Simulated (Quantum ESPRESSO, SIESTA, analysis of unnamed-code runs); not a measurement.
## Where As_Al puts its levels in AlAs (F-43m) (SIESTA)

Question: at which Fermi levels does As_Al in AlAs (F-43m) change its charge? Model: a cell of 54 host atoms with 1 Al taken out and 1 As put in.

Calculated with SIESTA 5.4.2; SIESTA numerical-orbital DFT, PBEsol, DZP basis, PseudoDojo 0.4.1 potentials converted to PSML; charged supercells in a uniform background, point-charge correction with alignment at far sites.

**1. The starting structure**

The cell holds 54 atoms: 26 Al and 28 As. Its edges and angles: a = 12.091 Å, b = 12.091 Å, c = 12.091 Å, α = 59.9°, β = 59.9°, γ = 59.9°. It derives from AlAs (space group F-43m). Nearest the centre at fractional (0.333, 0.667, 0.667): As35 at 0.00 Å, As18 at 2.47 Å, As34 at 2.47 Å, As30 at 2.47 Å, As36 at 2.47 Å, Al21 at 4.03 Å, Al5 at 4.03 Å, Al25 at 4.03 Å.

Structure file:

```xyz
54
Lattice="0.0079 8.5500 8.5500 8.5500 0.0079 8.5500 8.5500 8.5500 0.0079" Properties=species:S:1:pos:R:3 pbc="T T T"
Al    0.0004    0.0004    0.0004
As    1.4252    1.4252    1.4252
Al    2.8504    2.8504    0.0030
As    4.2752    4.2752    1.4278
Al    5.7004    5.7004    0.0056
As    7.1252    7.1252    1.4305
Al    2.8504    0.0030    2.8504
As    4.2752    1.4278    4.2752
Al    5.7004    2.8530    2.8530
As    7.1252    4.2778    4.2778
Al    8.5503    5.7030    2.8556
As    9.9752    7.1278    4.2805
Al    5.7004    0.0056    5.7004
As    7.1252    1.4305    7.1252
Al    8.5503    2.8556    5.7030
As    9.9752    4.2805    7.1278
Al   11.4003    5.7056    5.7056
As   12.8252    7.1304    7.1304
Al    0.0030    2.8504    2.8504
As    1.4278    4.2752    4.2752
Al    2.8530    5.7004    2.8530
As    4.2778    7.1252    4.2778
Al    5.7030    8.5503    2.8556
As    7.1278    9.9752    4.2805
Al    2.8530    2.8530    5.7004
As    4.2778    4.2778    7.1252
Al    5.7030    5.7030    5.7030
As    7.1278    7.1278    7.1278
Al    8.5530    8.5530    5.7056
As    9.9778    9.9778    7.1304
Al    5.7030    2.8556    8.5503
As    7.1278    4.2805    9.9752
Al    8.5530    5.7056    8.5530
As    9.9778    7.1304    9.9778
As   11.4029    8.5556    8.5556
As   12.8278    9.9804    9.9804
Al    0.0056    5.7004    5.7004
As    1.4305    7.1252    7.1252
Al    2.8556    8.5503    5.7030
As    4.2805    9.9752    7.1278
Al    5.7056   11.4003    5.7056
As    7.1304   12.8252    7.1304
Al    2.8556    5.7030    8.5503
As    4.2805    7.1278    9.9752
Al    5.7056    8.5530    8.5530
As    7.1304    9.9778    9.9778
Al    8.5556   11.4029    8.5556
As    9.9804   12.8278    9.9804
Al    5.7056    5.7056   11.4003
As    7.1304    7.1304   12.8252
Al    8.5556    8.5556   11.4029
As    9.9804    9.9804   12.8278
Al   11.4056   11.4056   11.4056
As   12.8304   12.8304   12.8304
```

Screening for the image-charge correction: ε∞ = 10.53, ε0 = 12.59, from a response run on this crystal (DFPT, PBEsol, Quantum ESPRESSO) at that run's own cell.

The cell's shortest repeat is 12.1 Å.

The primitive cell was relaxed at this level beforehand, to 46.23 Å³.

The defect-free supercell was relaxed beforehand, from displaced atoms: they ended at most 0.01 Å from the sites they started about, so the symmetric structure holds.

**2. Band edges**

Levels are counted from the valence top, which comes from the unit cell, dense mesh; the energy of the host comes from the defect-free supercell at the defects' own k-points, so that the host's part of the sampling error cancels.

host.fdf

```
SystemName                      AlAs
SystemLabel                     host
NumberOfSpecies                 2
NumberOfAtoms                   2
%block ChemicalSpeciesLabel
  1   13 Al
  2   33 As
%endblock ChemicalSpeciesLabel
LatticeConstant                 1.0 Ang
%block LatticeVectors
     0.002620000     2.849984000     2.849984000
     2.849984000     0.002620000     2.849984000
     2.849984000     2.849984000     0.002620000
%endblock LatticeVectors
AtomicCoordinatesFormat         Fractional
%block AtomicCoordinatesAndAtomicSpecies
     0.000068741     0.000068741     0.000068741  1
     0.249926875     0.249926875     0.249926875  2
%endblock AtomicCoordinatesAndAtomicSpecies
%block kgrid.MonkhorstPack
   10   0   0  0.00
    0  10   0  0.00
    0   0  10  0.00
%endblock kgrid.MonkhorstPack
XC.Functional                   GGA
XC.Authors                      PBEsol
PAO.BasisSize                   DZP
PAO.EnergyShift                 0.005 Ry
Mesh.Cutoff                     300 Ry
OccupationFunction              FD
ElectronicTemperature           0.01 eV
MaxSCFIterations                150
SCF.MustConverge                true
SCF.Mixer.Method                Pulay
SCF.Mixer.Weight                0.2
SCF.Mixer.History               10
SCF.DM.Tolerance                1.0e-4
SCF.H.Tolerance                 1.0e-3 eV
WriteForces                     true
Charge.Mulliken                 end
```

Command:

```console
OMP_NUM_THREADS=1 siesta host.fdf > host.out
```

What it wrote:

```text
Version         : 5.4.2

                           ***********************
                           *  WELCOME TO SIESTA  *
                           ***********************

[...]
reinit: Reading from file host.fdf

reinit: -----------------------------------------------------------------------
reinit: System Name: AlAs
reinit: -----------------------------------------------------------------------
reinit: System Label: host
reinit: -----------------------------------------------------------------------

initatom: Reading input for the pseudopotentials and atomic orbitals ----------
Species number:   1 Atomic number:   13 Label: Al
Species number:   2 Atomic number:   33 Label: As

[... pseudopotential checks and orbital generation ...]

prinput: Basis input

PAO.BasisType split

%block ChemicalSpeciesLabel
    1   13 Al                      # Species index, atomic number, species label
    2   33 As                      # Species index, atomic number, species label
%endblock ChemicalSpeciesLabel

%block PAO.Basis                 # Define Basis set
# WARNING: This information might be incomplete!
[...]
(Free)E + p*V (eV/cell)    -2945.8793
Target enthalpy (eV/cell)    -2945.8670
[...]
siesta: Final energy (eV):
siesta:  Band Struct. =    -477.781106
siesta:       Kinetic =    2094.732736
siesta:       Hartree =    1025.460157
siesta:         Exch. =    -629.533925
siesta:         Corr. =     -39.760155
siesta:   Exch.-corr. =    -669.294080
siesta:  Ion-electron =   -4159.135716
siesta:       Ion-ion =   -1237.630123
siesta:         Total =   -2945.867026
siesta:         Fermi =      -4.866409
[...]
siesta: Stress tensor (static) (eV/Ang**3):
siesta:     0.000267   -0.000277   -0.000277
siesta:    -0.000277    0.000267   -0.000277
siesta:    -0.000277   -0.000277    0.000267
[...]
siesta: Cell volume =         46.233628 Ang**3
[...]
siesta: Pressure (static):
siesta:                Solid            Molecule  Units
siesta:          -0.00000290         -0.00000292  Ry/Bohr**3
siesta:          -0.00026654         -0.00026794  eV/Ang**3
siesta:          -0.42704974         -0.42929517  kBar
[...]
mulliken: Qtot =       18.000

Mulliken Atomic Populations:
Atom #   charge [q] valence [e]  Species
     1    -0.460703    3.460703  Al
     2     0.460703   14.539297  As
 Total     0.000000

Job completed
```

Run time: 31 s. Hardware: 1 MPI rank of Arm Neoverse N1, shared host; peak memory 0.21 GiB.

The gap at this level is 1.52 eV.

Test of the sampling: at one point at (¼, ¼, ¼) the host's energy lies 98 meV an atom above its value on the primitive cell's dense mesh, too far, so all defect runs take a 2×2×2 mesh.

(Part 1 of 3 ends here.)

[Logs are printed without paths, hosts, clocks, repeated set-up lines and the standing remarks that a program may print on its own settings, such as how far it seeks lower states.]

[Hosts, paths, dates, database ids (printed as entryN), source tags and the programs' standing remarks are cut or masked in the printed files.]

[For some hosts the program warned that the k-mesh of the response run may be too coarse for force constants and the static dielectric constant; such warnings are not shown here.]

[Charge tables in the logs are Mulliken or Hirshfeld populations, whose sizes and signs can differ; where basis functions stand at a vacancy, SIESTA counts their charge against the missing atom's valence.]

[In relaxation paths of CP2K, step 0 can be the structure after the first move, since the trajectory file begins there, and the last row can be the final structure solved once more.]

[This study's Quantum ESPRESSO runs used version 7.5.]
